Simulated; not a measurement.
# Lu_Ga (−1) in a 72-atom cell of GaN (P6_3mc), part 2 of 2

One charge state (−1) of a substitutional impurity in GaN (P6_3mc), run in a cell of 72 host atoms with 1 Ga taken out and 1 Lu put in.

Plane-wave PAW DFT, r2SCAN; relaxation and single points of a defect supercell at fixed charge in a uniform background.

So far: The starting structure; Geometry, r2SCAN.

### Step 2. Geometry, r2SCAN (continued)

Level of this step: plane-wave PAW DFT, r2SCAN; relaxation of all atoms of a defect supercell at fixed charge in a uniform background; PAW set soft_1.

Relaxation path:

| step | energy less that of the first step (eV) | largest force component (eV/Å) |
| --- | --- | --- |
| 1 | 0.0000 | 4.4187 |
| 2 | -2.4055 | 0.8822 |
| 3 | -2.9127 | 0.1114 |
| 4 | -2.9190 | 0.1494 |
| 5 | -2.9203 | 0.0160 |
| 6 | -2.9203 | 0.0160 |

The atoms that moved most (Å, from the sites as typed, ahead of the random displacement, the mean shift of all atoms taken out):

| atom | dx | dy | dz | length |
| --- | --- | --- | --- | --- |
| N35 | 0.149 | -0.085 | -0.065 | 0.184 |
| N11 | -0.148 | -0.081 | -0.068 | 0.182 |
| N43 | -0.003 | 0.167 | -0.067 | 0.180 |
| N40 | 0.001 | -0.001 | 0.164 | 0.164 |
| Ga33 | 0.038 | -0.022 | -0.036 | 0.056 |
| Ga37 | 0.016 | -0.010 | 0.049 | 0.053 |
| Ga9 | -0.034 | -0.019 | -0.035 | 0.053 |
| Ga41 | 0.000 | 0.038 | -0.034 | 0.051 |

The largest force component ends at 0.0160 eV/Å, within the tolerance of 0.02 eV/Å. The energy fell by 2.92 eV, counted from the randomly displaced start.

Neighbours of Lu34 at the end:

| atom | distance (Å) |
| --- | --- |
| N35 | 2.117 |
| N11 | 2.120 |
| N43 | 2.123 |
| N40 | 2.140 |
| N36 | 3.168 |
| Ga33 | 3.210 |
| Ga9 | 3.211 |
| Ga26 | 3.211 |
| Ga2 | 3.212 |
| Ga41 | 3.213 |
| Ga58 | 3.216 |
| Ga10 | 3.216 |
| Ga42 | 3.219 |
| Ga66 | 3.220 |
| Ga37 | 3.244 |
| Ga13 | 3.244 |

### Step 3. Levels and charges at this geometry

The relaxed structure is kept and the sampling changed to a 2×2×2 shifted mesh. This run also reports how far each state near the gap is spread, and the spin density at the nuclei.

The sampling is now a 2×2×2 shifted mesh.

Contents of qm1_M1.point/input.yaml:

```yaml
crystal:
  checkpoint: "../qm1_M1.relax.run"
  host: checkpoint
total_charge: -1
basis:
  ecutwfc: 500
  xc_grid: 2
hamiltonian:
  xc: r2scan
  pseudopotentials: { kind: paw, paw: { folder: soft_1 } }
kpoints:
  mp_grid: { grid: [2, 2, 2], shift: [0.5, 0.5, 0.5] }
magnetization:
  spin_polarized: true
  initial_magnetization: 1
  spin_locking: { lock_magnetization: hard }
scf:
  occupations: { method: fermi_dirac, width: 0.01 }
  max_iter: 60
output:
  forces: true
  eigenvalues: true
  charged_corrections:
    epsilon: [5.83, 5.83, 6.02]
    static_epsilon: [10.1, 10.1, 11.19]
    defect_position: [0.444444, 0.555556, 0.499553]
  eigenstates: { localisation: true }
  populations: true
  efg: {}
  band_densities: [{ bands: [v1, v1] }, { bands: [c1, c1] }]
  write_density: true
  write_potential: true
  volumetric_format: npy
checkpoint:
  read: "../qm1_M1.relax.run"
  write: "../qm1_M1.point.run"
  compress: false
  write_wavefunctions: false
  write_every: 100000
```

Launch:

```bash
$ dft run input.yaml --threads 4 --pin off --max-ram 15073MiB --backend cpu --events-out ev --progress --plain --runs-dir out
```

Numbers of over 12 decimals in the logs are rounded to 6 here.

Output:

```text
[...]
crystal.checkpoint: the structure is that of <dir>, a `relax` run, at its step 6: its result, under r2scan at a charge of -1 e; 72 atoms read, 0 with a starting moment; crystal.structure_sha256 for this input is
Lu: projections on atomic orbitals take those of the free atom [Kr 4d10] 4f14 5s2 5p6 5d1 6s2, of charge +0.00 (hamiltonian.pseudopotentials.projection_atoms); the dataset's partial waves leave at most 4.6e-5 of an orbital's norm unspanned inside its sphere
Lu: output.efg is read without spin–orbit coupling, which moves field gradients at and beside such atoms by some per cent and up to a factor of two; PAW files take it under magnetization.noncollinear and magnetization.spin_orbit
[...]
Crystal: 72 atoms, lattice volume = 818.845 Å³
Basis set: ecut = 500 eV, 20899 PW (Γ), exchange–correlation on 144×144×160 points (8 copies of the dense FFT grid, shifted against one another)
Bands: 403, of which v1, the nominal top of the filled ones, is band 331 counted from 1 (330 counted from 0)
Symmetry: 1 space group operations
[...]
k-points: 4 of 8 (time reversal used)
[...]
Stability of the state it starts from, as read at its close in the collinear treatment: not read, because the mixer in use, unlike msr1, does not test its closes by its own steps (another_mixer); its run was given moments
Starting moments: Σ|m| = 1 μB on 72 of 72 sites; this step starts from the density that it was given
[...]
SCF iter  10: F=-161292.102334 eV  HF=-161292.102334 eV  |F-HF|=1.69e-8  |Δ(HF+E_count)|=   1.39e-8  Δρ=1.36e-6 (↑1.35e-6 ↓1.36e-6)  dr2=2.86e-8  dr2_τ=2.23e-10  dr2_m=2.47e-10  M=1.000 μB ∫|m|=1.088 μB  ethr=1.06e-11  ⟨swp⟩=8.0  Hψ=19291  notcnv=0
SCF 1 converged in 10 iterations: F = -161292.102334 eV  dr2 = 2.86e-8
[...]
this state was not tested for a lower state beside it, because the mixer in use, unlike msr1, does not test its closes by its own steps (another_mixer; see scf.mixing.algorithm and scf.lower_state_search)
SCF converged after 10 iterations
Magnetization: 1.0000 μB (331.0000 up, 330.0000 down)
Absolute magnetization: 1.0414 μB (∫|ρ↑−ρ↓|, with the PAW one-centre terms)
[...]
Per-site moments (μB) at R_I (Å): [(0.00212208, 0.801083), (0.0018388, 0.791219), (0.016383, 0.803114), [... 69 left out ...]
Free energy (F): -161292.102334 eV
[...]
Internal energy: -161292.102334 eV  (E = F + TS)
E sigma→0 (E₀):  -161292.102334 eV
Fermi energy:    13.305081 (↑ 13.933648, ↓ 11.327758) eV
[...]
--- Forces (eV/Å), atoms counted from 1 ---
  atom   1  Ga    -0.01485821     0.01256424     0.00046734
  atom   2  Ga     0.02888811     0.02093373     0.00379783
  [... 7 atoms left out ...]
  atom  10  Ga    -0.03346085    -0.00291783     0.01886940
  atom  11  N      0.04726934    -0.05899587     0.03397482
  [... 14 atoms left out ...]
  atom  26  Ga     0.02020663     0.02198206     0.00406168
  [... 7 atoms left out ...]
  atom  34  Lu    -0.04467875     0.09209403    -0.06716952
  atom  35  N      0.02767347    -0.03374644    -0.02103211
  atom  36  N     -0.00642409     0.00612328     0.00371301
  [... 3 atoms left out ...]
  atom  40  N     -0.00518869    -0.00160984     0.01100312
  [... 1 atom left out ...]
  atom  42  Ga     0.00373194     0.02895390     0.01593455
  atom  43  N      0.06434055    -0.03741055     0.04517124
  [... 29 atoms left out ...]
  max |Σ_I F_I| component: 3.57e-3 eV/Å
--- PAW observables at the nuclei: V_zz in 10²¹ V/m², potentials from the cell's mean, atoms counted from 1 ---
  [... 2 lines on atoms farther from the defect left out ...]
  atom   2  Ga V_zz =    +1.970974   η = 0.7023   by run symmetry: allowed
            electrostatic potential = -4135.576169 V   contact ρ = 191345.727627 e/Å³   contact ρ_s (e/Å³): all electrons +0.646251, valence +0.637131
  [... 14 lines on atoms farther from the defect left out ...]
  atom  10  Ga V_zz =    +1.934362   η = 0.6242   by run symmetry: allowed
[...]
atom  11  N  V_zz =    -4.917902   η = 0.0036   by run symmetry: allowed
[...]
atom  26  Ga V_zz =    +1.891506   η = 0.7226   by run symmetry: allowed
[...]
atom  34  Lu V_zz =    -1.614602   η = 0.8811   by run symmetry: allowed
[...]
atom  35  N  V_zz =    -4.884737   η = 0.0189   by run symmetry: allowed
[...]
atom  36  N  V_zz =    +0.127865   η = 0.9635   by run symmetry: allowed
[...]
atom  40  N  V_zz =    -4.715297   η = 0.0241   by run symmetry: allowed
[...]
atom  42  Ga V_zz =    +1.917482   η = 0.6274   by run symmetry: allowed
[...]
atom  43  N  V_zz =    -4.879356   η = 0.0056   by run symmetry: allowed
[...]
F Makov-Payne    = n/a  (the rows are of the electrons' constant alone; dft place-levels tells what screens the charge)
[...]
--- Band table (eV; the first three rows and the last of 8) ---
[...]
[... further k-points left out ...]
--- Löwdin populations: 72 sites ---
  site symbol       q [e]    m [muB]
     0     Ga     12.1671     0.0112
     1     Ga     12.1758     0.0107
  [... 7 atoms left out ...]
     9     Ga     12.1748     0.0103
    10      N      5.8102     0.0124
  [... 14 atoms left out ...]
    25     Ga     12.1752     0.0099
  [... 7 atoms left out ...]
    33     Lu     24.1401     0.0144
    34      N      5.8100     0.0118
    35      N      5.8280     0.0197
  [... 3 atoms left out ...]
    39      N      5.8135     0.0136
  [... 1 atom left out ...]
    41     Ga     12.1749     0.0102
    42      N      5.8104     0.0124
  [... 29 atoms left out ...]
  spilling = 0.001753 (of n_electrons = 661.000000)
--- Band densities, each state counted as filled ---
  window                                       electrons  max residual (eV)  cut levels
  bands: [v1, v1]                    1.000000 + 1.000000             3.3e-4           0
  bands: [c1, c1]                    1.000000 + 1.000000             3.6e-4           0
```

The job ended after 11 min (4 threads of Arm Neoverse V1, shared host; peak memory 8.2 GiB; 41 min of CPU time).

Reading the cycles: dr2 is the Hartree energy of the density residual (eV), the measure of convergence; HF is the Harris–Foulkes estimate of the energy, which meets the free energy F at convergence.

Under r2SCAN at a 2×2×2 shifted mesh the largest force component on this structure is 0.09 eV/Å.

From eigenstates.tsv, first k-point; energies on the run's zero. The participation number counts the atoms that a state is spread over, of 72; bands count from 0.

| spin | band | energy (eV) | occupation | participation | largest share on | share |
| --- | --- | --- | --- | --- | --- | --- |
| down | 324 | 9.115 | 1.00 | 45.3 | N39 | 0.05 |
| down | 325 | 9.189 | 1.00 | 41.9 | N44 | 0.04 |
| down | 326 | 9.238 | 1.00 | 33.0 | N40 | 0.07 |
| down | 327 | 9.327 | 1.00 | 29.1 | N35 | 0.11 |
| down | 328 | 9.426 | 1.00 | 47.1 | N51 | 0.04 |
| down | 329 | 9.475 | 1.00 | 38.3 | N35 | 0.06 |
| down | 330 | 13.644 | 0.00 | 68.8 | N19 | 0.02 |
| down | 331 | 14.364 | 0.00 | 58.5 | Lu34 | 0.04 |
| down | 332 | 14.442 | 0.00 | 59.8 | N36 | 0.03 |
| down | 333 | 14.570 | 0.00 | 61.3 | Lu34 | 0.05 |
| down | 334 | 14.676 | 0.00 | 61.3 | Lu34 | 0.04 |
| up | 325 | 9.163 | 1.00 | 41.9 | N44 | 0.04 |
| up | 326 | 9.213 | 1.00 | 32.9 | N40 | 0.07 |
| up | 327 | 9.302 | 1.00 | 29.3 | N35 | 0.11 |
| up | 328 | 9.399 | 1.00 | 47.0 | N51 | 0.04 |
| up | 329 | 9.450 | 1.00 | 37.3 | N35 | 0.07 |
| up | 330 | 13.587 | 1.00 | 68.8 | N19 | 0.02 |
| up | 331 | 14.313 | 0.00 | 59.0 | Lu34 | 0.04 |
| up | 332 | 14.390 | 0.00 | 59.7 | N36 | 0.03 |
| up | 333 | 14.528 | 0.00 | 60.9 | Lu34 | 0.05 |
| up | 334 | 14.632 | 0.00 | 61.6 | Lu34 | 0.04 |
| up | 335 | 14.757 | 0.00 | 60.8 | N64 | 0.03 |

Löwdin populations of the atoms near the centre, and their excess over far atoms of the same element, which can also hold differences between inequivalent host sites (the log counts sites from 0):

| atom | distance from the centre (Å) | electrons | excess |
| --- | --- | --- | --- |
| Lu34 | 0.02 | 24.140 | - |
| N40 | 2.12 | 5.814 | -0.016 |
| N11 | 2.12 | 5.810 | -0.020 |
| N43 | 2.13 | 5.810 | -0.019 |
| N35 | 2.13 | 5.810 | -0.020 |
| N36 | 3.19 | 5.828 | -0.002 |
| Ga10 | 3.21 | 12.175 | 0.009 |
| Ga2 | 3.21 | 12.176 | 0.010 |

The atoms' spheres hold 0.60 of the 1 μB, none over 0.02 μB.

Contact couplings A = (2/3) μ0 ge μB gN μN ρs / (2S h), for each element's most abundant magnetic isotope:

| atom | isotope | distance from the centre (Å) | contact spin density (e/Å³) | A (MHz) |
| --- | --- | --- | --- | --- |
| Ga18 | 69Ga | 5.51 | 0.812 | 129.5 |
| Ga53 | 69Ga | 5.51 | 0.781 | 124.5 |
| Ga38 | 69Ga | 5.17 | 0.779 | 124.3 |
| Ga29 | 69Ga | 5.51 | 0.751 | 119.7 |
| Ga37 | 69Ga | 3.23 | 0.750 | 119.6 |
| Ga61 | 69Ga | 5.51 | 0.742 | 118.3 |
| Ga21 | 69Ga | 4.50 | 0.737 | 117.5 |
| Ga45 | 69Ga | 3.23 | 0.736 | 117.3 |
| Ga17 | 69Ga | 4.50 | 0.735 | 117.1 |
| Ga1 | 69Ga | 4.50 | 0.733 | 116.9 |

Spin density in the ac plane at fractional y = 0.556, through the centre, with atoms of Ga and N and Lu within 0.45 Å of it.

Values in units of 1e-2 e/Å³, 13 rows by 16 columns, each cell a mean:
```
 0.0  0.0  0.0  0.0  0.0  0.0  0.1  0.0  0.1  0.0  0.0  0.0  0.0  0.1  0.0  0.0
 0.0  0.1  0.1  0.0  0.0  0.0  0.0  0.1  0.0  0.0  0.0  0.1  0.1  0.1  0.0  0.0
 0.1  0.0  0.0  0.1  0.2  0.0  0.0  0.1  0.0  0.1  0.2  0.0  0.0  0.0  0.1  0.2
 0.1  1.1  1.1  0.0  0.1  0.0  0.7  1.4  0.2  0.1  0.1  0.3  1.4  0.6  0.0  0.1
 0.1  0.8  0.8  0.0  0.1  0.0  0.2  0.3  0.0  0.1  0.0  0.2  1.0  0.4  0.0  0.1
 0.1  0.1  0.1  0.2  0.1  0.1  0.0  0.0  0.0  0.1  0.1  0.1  0.0  0.1  0.1  0.1
 0.1 -0.2 -0.1  0.1  0.0  0.0  0.1  0.2  0.0  0.0  0.0  0.1 -0.3  0.0  0.0  0.0
 0.0  0.1  0.1  0.0  0.0  0.0  0.0  0.0  0.0  0.0  0.0  0.0  0.1  0.1  0.0  0.0
 0.1  0.0  0.0  0.1  0.1  0.1  0.0  0.0  0.1  0.1  0.1  0.1  0.0  0.1  0.1  0.1
 0.0  0.2  0.2  0.1  0.2  0.1  0.2  0.4  0.1  0.2  0.1  0.1  0.3  0.1  0.1  0.2
 0.1  1.4  1.2  0.0  0.1  0.0  1.0  1.9  0.3  0.0  0.0  0.3  1.6  0.8  0.0  0.1
 0.0  0.1  0.1  0.0  0.1  0.1  0.1  0.2  0.0  0.1  0.1  0.0  0.2  0.1  0.1  0.1
 0.1 -0.1  0.0  0.1  0.1  0.1  0.1 -0.3  0.2  0.1  0.1  0.1 -0.2  0.1  0.1  0.1
```
Columns run along a (9.5 Å), rows up along c (10.4 Å). Atoms in or near the plane, at fractional coordinates: Ga at (0.11, 0.50), N at (0.11, 0.19), Ga at (0.11, 0.00), N at (0.11, 0.69), Lu at (0.44, 0.50), N at (0.44, 0.19), Ga at (0.44, 0.00), N at (0.44, 0.70), Ga at (0.78, 0.50), N at (0.78, 0.19), Ga at (0.78, 0.00), N at (0.78, 0.69).

Electrostatic potential energy in the ac plane at fractional y = 0.556, through the centre, with atoms of Ga and N and Lu within 0.45 Å of it. With pseudopotentials it is smooth inside the atoms' cores, unlike the true potential.

Values in eV, 13 rows by 16 columns, each cell a mean:
```
  5  19  16   6  11   8  11  21   5  11  10   6  22  10   8  11
 12   9  10  12  12  12  11  10  12  12  12  11   9  11  12  12
 10  12  12   9   5   8  12  10  11   6   6  11  12  12   8   5
  6 -21 -18   7   4   7 -16 -32   0   5   5   0 -26  -7   6   4
 10 -15 -12  11  12  12   1  -9   8  12  12   4 -20  -2  12  12
  6  11   9   8  12   6 -14 -22  -4  10  11   6  13   7  10  12
  5  35  30   4  11   0 -36 -39 -23   8  10   9  38  22   6  11
  9   6   6  10  12   9  -7 -14   1  11  12   7   7   6  11  12
 12  13  13  12  10  11  11  11  11  11  11  13  13  12  11  10
  8   2   4   8   2   7   4  -3   8   4   4   9   0   6   5   2
  6 -32 -27   8   8  10 -18 -35   0   9   9  -3 -37 -15   9   8
 11   0   2  11  13  12   5   0   9  13  13   8  -2   5  12  13
  4  28  24   5  12   6  19  32   7  11  10   8  32  15   7  12
```
Columns run along a (9.5 Å; values clipped at the 3rd and 97th percentile), rows up along c (10.4 Å). Atoms in or near the plane, at fractional coordinates: Ga at (0.11, 0.50), N at (0.11, 0.19), Ga at (0.11, 0.00), N at (0.11, 0.69), Lu at (0.44, 0.50), N at (0.44, 0.19), Ga at (0.44, 0.00), N at (0.44, 0.70), Ga at (0.78, 0.50), N at (0.78, 0.19), Ga at (0.78, 0.00), N at (0.78, 0.69).

Valence density in the ac plane at fractional y = 0.556, through the centre, with atoms of Ga and N and Lu within 0.45 Å of it. It is the smooth field of the valence electrons, not physical close to the nuclei.

Values in e/Å³, 13 rows by 16 columns, each cell a mean:
```
 1  6  5  0  0  0  2  7  1  0  0  1  8  2  0  0
 0  0  0  0  0  0  0  0  0  0  0  0  0  0  0  0
 0  0  0  0  0  0  0  1  0  0  0  0  0  0  0  0
 1  2  2  1  0  0  2  3  1  0  0  1  3  2  0  0
 0  2  2  0  0  0  1  2  1  0  0  1  2  1  0  0
 0  2  1  0  0  0  2  5  1  0  0  0  2  1  0  0
 1 17 11  0  0  1 12 28  4  0  0  1 22  6  0  0
 0  1  0  0  0  0  1  2  1  0  0  0  1  0  0  0
 0  0  0  0  0  0  0  0  0  0  0  0  0  0  0  0
 0  1  1  0  0  0  1  1  1  0  0  1  1  1  0  0
 1  3  3  1  0  0  2  3  1  0  0  1  3  2  0  0
 0  1  1  0  0  0  1  1  0  0  0  0  1  1  0  0
 1 12  9  0  0  0  5 16  1  0  0  1 17  4  0  0
```
Columns run along a (9.5 Å), rows up along c (10.4 Å). Atoms in or near the plane, at fractional coordinates: Ga at (0.11, 0.50), N at (0.11, 0.19), Ga at (0.11, 0.00), N at (0.11, 0.69), Lu at (0.44, 0.50), N at (0.44, 0.19), Ga at (0.44, 0.00), N at (0.44, 0.70), Ga at (0.78, 0.50), N at (0.78, 0.19), Ga at (0.78, 0.00), N at (0.78, 0.69).

From the caveats of place-levels on the r2SCAN run of this state at a 2×2×2 shifted mesh, each cut to its opening words:

- charge −1 (1 μB): it parts from the run at its places by a charge that spreads by about 3.4 Å along one vector (1.4 Å or more is wide), by its potential at epsilon [5.83, 5.83, [...]
- charge −1 (1 μB): a band-filling correction moves a carrier to the host's band edge, which changes its energy by -1.297 eV
- charge −1 (1 μB): its displacements don't fall off away from the defect: farther atoms stand 0.01 Å off the host's places
- charge −1 (1 μB): its moments are held at its close (magnetization.spin_locking), by a field of 0.283 eV a Bohr magneton, and its energy and levels are of the state that this [...]
- charge −1 (1 μB): flagged: stability check not made

### Step 4. What came out

* charge: −1
* total moment: 1.00 μB, locked in the input
* energy gained in the first finished relaxation of this state as set up: 2.92 eV, from the randomly displaced start
* largest displacement from the ideal sites: 0.18 Å
* neighbours of Lu34: N 2.12, N 2.12, N 2.12, N 2.14, N 3.17, Ga 3.21, Ga 3.21, Ga 3.21, Ga 3.21, Ga 3.21, Ga 3.22, Ga 3.22, Ga 3.22, Ga 3.22 Å
* move of Lu34 off its site: 0.02 Å
* states at the filling edge: highest filled above lowest empty

At charge −1 the cell relaxes by 2.92 eV from its start (a figure that depends in part on that start) in its first finished relaxation; after the last one (r2SCAN) atoms stand up to 0.18 Å from the ideal sites. place-levels (r2SCAN) holds charge −1 at 1 μB, and puts (0/−1) at 2.37 eV (with band filling) above the valence top, with a gap of 2.35 eV. The energy fell by 2.920 eV from the randomly displaced start; against the sites as typed, N35 ends farthest off, by 0.18 Å, once the mean shift is taken out. Against a neutral run at the same places, place-levels reads the difference in charge as wide (3.36 Å where it is widest against the cell, wide from 1.43 Å); the carrier so read can be that of either run. Under r2SCAN at a 2×2×2 shifted mesh, the highest filled level lies above the lowest empty one, over k-points or spin channels, under a smearing of 0.01 eV. Under r2SCAN at a 2×2×2 shifted mesh, the place-levels run that reads this state adds a band-filling term of -1.30 eV, which it does where it finds carriers beyond a band edge of the host. Under r2SCAN the spin or a carrier reads as spread out; as far as it is, those hyperfine couplings shrink as the cell grows and aren't those of a centre alone. Keep in mind: r2SCAN makes the gap too small and tends to spread out bound carriers; spin–orbit coupling, which can matter with heavy atoms, is left out.

[Logs are printed without paths, hosts, clocks, repeated set-up lines and the standing remarks that a program may print on its own settings, such as how far it seeks lower states.]

[Hosts, paths, dates, database ids (printed as entryN), source tags and the programs' standing remarks are cut or masked in the printed files.]

[A defect's name tells the site on which it was built; relaxed atoms can leave that site.]

[For some hosts the program warned that the k-mesh of the response run may be too coarse for force constants and the static dielectric constant; such warnings are not shown here.]
